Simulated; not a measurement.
# Optical spectrum of ZnCl2 (model structure), level by level, part 2 of 2

Aim: to see which settings the spectrum of ZnCl2 (model structure) depends on, and what each costs. The structure is a model built here, which may or may not match a known phase.

DFT, PBE, plane-wave PAW, default files, scalar-relativistic, independent-particle optical response without local fields.

So far. Step 4 (Spin-orbit coupling): The static polarisability stays at 1.06 Å, the least direct gap goes from 4.25 to 4.22 eV, the onset goes from 4.25 to 4.22 eV and the strongest peak stays at 10.7 eV, at 6.7 times the base run's time. Step 5 (Line width, 0.2 eV): The static polarisability stays at 1.06 Å, the least direct gap stays at 4.25 eV, the onset stays at 4.25 eV and the strongest peak stays at 10.7 eV, at about the same cost.

## Step 7: Coarser mesh, 6×6×1

A change of the response mesh tests the sum over the zone.

Contents of input.yaml:

```yaml
crystal:
  lattice:
    - [3.7311383415, 0.0, 0.0]
    - [0.0, 3.7311383415, 0.0]
    - [0.0, 0.0, 17.71]
  atoms:
    - { symbol: Zn, position: [0.0, 0.0, 0.5] }
    - { symbol: Cl, position: [0.5, 0.0, 0.4235775731] }
    - { symbol: Cl, position: [0.0, 0.5, 0.5764224269] }
kpoints:
  mp_grid: { grid: [7, 7, 1] }
scf:
  occupations: { method: fixed }
hamiltonian:
  xc: pbe
  pseudopotentials: { kind: paw }
output:
  optics:
    e_range: [0, 20]
    de: 0.05
    sigma: 0.15
    nscf_kmesh: { grid: [6, 6, 1] }
    bands: { spectra_wanted_up_to: 20 }
```

On the command line:

```bash
$ dft run input.yaml --threads 4 --pin off --max-ram 8192MiB --backend cpu --events-out ev --progress --plain --runs-dir out
```

Numbers of over 12 decimals in the logs are rounded to 6 here.

What it wrote:

```text
[...]
Crystal: 3 atoms, lattice volume = 246.548 Å³
Basis set: ecut = 420 eV, 4819 PW (Γ)
Bands: 17, of which v1, the nominal top of the filled ones, is band 13 counted from 1 (12 counted from 0)
[...]
k-points: 10 of 49
[...]
SCF 1 converged in 9 iterations: F = -5481.478434 eV  dr2 = 4.96e-12
[...]
SCF converged after 9 iterations
Free energy (F): -5481.478434 eV
[...]
Fermi energy:    -4.997071 eV
[...]
(head of the table of spectra)
# eps_inf(xx yy zz) = 1.750478 1.750478 1.712923
# eps_inf_bands = all
# eps_inf_summed_bands(xx yy zz) = 1.736298 1.736298 1.698947
# eps_inf_completed(xx yy zz) = 1.750478 1.750478 1.712923
# k_sum = mesh_cells
# eps2_relative_error = 0.0006
# eps_inf_relative_error = 0.0046
# f_sum_n_eff(xx yy zz) = 14.398783 14.398783 14.441970 of n_electrons = 26.000000
# f_sum_n_eff_momentum_only(xx yy zz) = 18.328299 18.328299 18.414162
# n_bands = 78
# n_bands_set_by = photon_energy
# valid_up_to_ev = 26.609049
# evaluated_top_ev = 44.300000
# all_electron_strengths = true
# band_completion = completed
# lanczos_steps = 6
# wanted_up_to_ev = 20.000000
# change_inside_cells = 0.0004 (estimated)
```

Run time: 6 s. Hardware: 4 threads of Intel Xeon 6975P-C (Granite Rapids), shared host; peak memory 0.92 GiB; 22 s of CPU time.

This step gave:

```
strongest absorbance peak                           : 10.66 eV
peak absorbance                                     : 15.58 %
spectra valid up to                                 : 26.61 eV
program's estimate of the k-sum error in Im epsilon : 0.06 %
```

The absorbance of the free sheet has structure finer than the step of the table below, so its rows give means over 1 eV, whole bins alone (the curve runs from 0 to 20 eV). Peaks (eV: height): base run 6.1: 8.44, 8.5: 11.9, 9.6: 11.6, 10.7: 15.6, 13.2: 8.41; coarser mesh, 6×6×1 6.1: 8.44, 8.5: 11.8, 9.6: 11.6, 10.7: 15.6, 13.2: 8.41.

The runs together. The absorbance of the free sheet by photon energy; means over each step:

```tsv
photon energy (eV)	base run (%)	coarser mesh, 6×6×1 (%)
3	0	0
4	0.350	0.350
5	1.50	1.50
6	4.84	4.84
7	3.72	3.72
8	8.61	8.61
9	8.82	8.82
10	10.4	10.4
11	12.9	12.9
12	6.94	6.94
13	7.65	7.65
14	5.32	5.32
15	4.17	4.17
16	3.84	3.84
17	3.83	3.83
18	3.75	3.75
19	3.18	3.18
```

The static polarisability stays at 1.06 Å, the least direct gap stays at 4.25 eV, the onset stays at 4.25 eV and the strongest peak stays at 10.7 eV, in 39 % of the base run's time.

## Step 8: Functional PBEsol

Another local or semilocal functional on the same cell shows how much of the result is the choice of functional.

This step: DFT, PBEsol, plane-wave PAW, default files, scalar-relativistic, independent-particle optical response without local fields.

Changes to input.yaml since step 7:

```diff
@@ -14,3 +14,3 @@
 hamiltonian:
-  xc: pbe
+  xc: pbesol
   pseudopotentials: { kind: paw }
@@ -21,3 +21,3 @@
     sigma: 0.15
-    nscf_kmesh: { grid: [6, 6, 1] }
+    nscf_kmesh: { grid: [14, 14, 1] }
     bands: { spectra_wanted_up_to: 20 }
```

What it wrote:

```text
[...]
Crystal: 3 atoms, lattice volume = 246.548 Å³
Basis set: ecut = 420 eV, 4819 PW (Γ)
Bands: 17, of which v1, the nominal top of the filled ones, is band 13 counted from 1 (12 counted from 0)
[...]
k-points: 10 of 49
[...]
SCF 1 converged in 9 iterations: F = -5405.842195 eV  dr2 = 4.17e-12
[...]
SCF converged after 9 iterations
Free energy (F): -5405.842195 eV
[...]
Fermi energy:    -5.006137 eV
[...]
(head of the table of spectra)
# eps_inf(xx yy zz) = 1.768229 1.768229 1.724669
# eps_inf_bands = all
# eps_inf_summed_bands(xx yy zz) = 1.754096 1.754096 1.710696
# eps_inf_completed(xx yy zz) = 1.768229 1.768229 1.724669
# k_sum = mesh_cells
# eps2_relative_error = 0.0005
# eps_inf_relative_error = 0.0044
# f_sum_n_eff(xx yy zz) = 14.418695 14.418695 14.464573 of n_electrons = 26.000000
# f_sum_n_eff_momentum_only(xx yy zz) = 18.370731 18.370731 18.457821
# n_bands = 78
# n_bands_set_by = photon_energy
# valid_up_to_ev = 26.521450
# evaluated_top_ev = 44.150000
# all_electron_strengths = true
# band_completion = completed
# lanczos_steps = 6
# wanted_up_to_ev = 20.000000
# change_inside_cells = 0.0002 (estimated)
```

The job ended after 15 s (4 threads; peak memory 1.1 GiB).

Numbers from this step:

```
static polarisability along x                         : 1.083 Å
onset (0.5 % absorbance, or the direct gap if higher) : 4.175 eV
strongest absorbance peak                             : 10.57 eV
peak absorbance                                       : 15.56 %
least direct gap on the mesh                          : 4.175 eV
spectra valid up to                                   : 26.52 eV
program's estimate of the k-sum error in Im epsilon   : 0.05 %
electrons in the f-sum                                : 14.42
```

The absorbance of the free sheet has structure finer than the step of the table below, so its rows give means over 1 eV, whole bins alone (the curve runs from 0 to 20 eV). Peaks (eV: height): base run 6.1: 8.44, 8.5: 11.9, 9.6: 11.6, 10.7: 15.6, 13.2: 8.41; functional PBEsol 6.0: 8.62, 8.4: 12.1, 9.5: 11.2, 10.6: 15.5, 12.8: 8.31.

The runs together. Absorbance of the free sheet against photon energy; means over each step:

```tsv
photon energy (eV)	base run (%)	functional PBEsol (%)
3	0	0
4	0.350	0.461
5	1.50	1.53
6	4.84	5.03
7	3.72	3.88
8	8.61	9.29
9	8.82	9.03
10	10.4	10.7
11	12.9	12.3
12	6.94	6.70
13	7.65	7.60
14	5.32	5.10
15	4.17	4.09
16	3.84	3.73
17	3.83	3.76
18	3.75	3.69
19	3.18	3.14
```

The static polarisability goes from 1.06 to 1.08 Å, the least direct gap goes from 4.25 to 4.17 eV, the onset goes from 4.25 to 4.17 eV and the strongest peak goes from 10.7 to 10.6 eV, at about the same cost.

## Step 9: The ladder

Missteps, static runs and runs along another axis are left out of this table.

Times are for 4 threads of Intel Xeon 6975P-C (Granite Rapids), shared host. Results by setting:

```tsv
no.	run	static polarisability along x (Å)	onset (0.5 % absorbance, or the direct gap if higher) (eV)	strongest absorbance peak (eV)	time	memory (GiB)
1	spectrum	1.058	4.251	10.66	15 s	1.1
2	spin-orbit coupling	1.058	4.220	10.67	1.7 min	2.4
3	line width, 0.2 eV	1.058	4.251	10.68	15 s	1.1
4	coarser mesh, 6×6×1	1.058	4.251	10.66	6 s	0.92
5	functional PBEsol	1.083	4.175	10.57	15 s	1.1
```

## Step 10: Summary of results

| Property | Result |
| --- | --- |
| static polarisability along x | 1.06 Å |
| onset (0.5 % absorbance, or the direct gap if higher) | 4.25 eV |
| strongest absorbance peak | 10.7 eV |
| peak absorbance | 15.6 % |

In words: The static polarisability, missteps apart, moves most in “functional PBEsol” (+2 %). It changes by under 1 % in “spin-orbit coupling”, “line width, 0.2 eV” and “coarser mesh, 6×6×1”. In the base run the highest peak of the absorbance is 15.6 % of normally incident light, at 10.66 eV (E ∥ x, up to 20 eV). Across the runs of step 9 the static polarisability along x runs from 1.06 Å (coarser mesh, 6×6×1) to 1.08 Å (functional PBEsol), while the wall time spans a factor of 17. Excitons and phonon-assisted transitions are missing, and so are local fields; PBE gaps are as a rule too small, which pulls the onset down and the polarisability up. In the base run ε includes the program's bounded estimate of what the bands above those summed add. In the base run the cell is 17.7 Å high, and the in-plane polarisability is (ε − 1) times that height over 4π; a run in another cell uses its own height.

[Logs are printed without paths, hosts, clocks, repeated set-up lines and the standing remarks that a program may print on its own settings, such as how far it seeks lower states.]

[Hosts, paths, dates, database ids (printed as entryN), source tags and the programs' standing remarks are cut or masked in the printed files.]
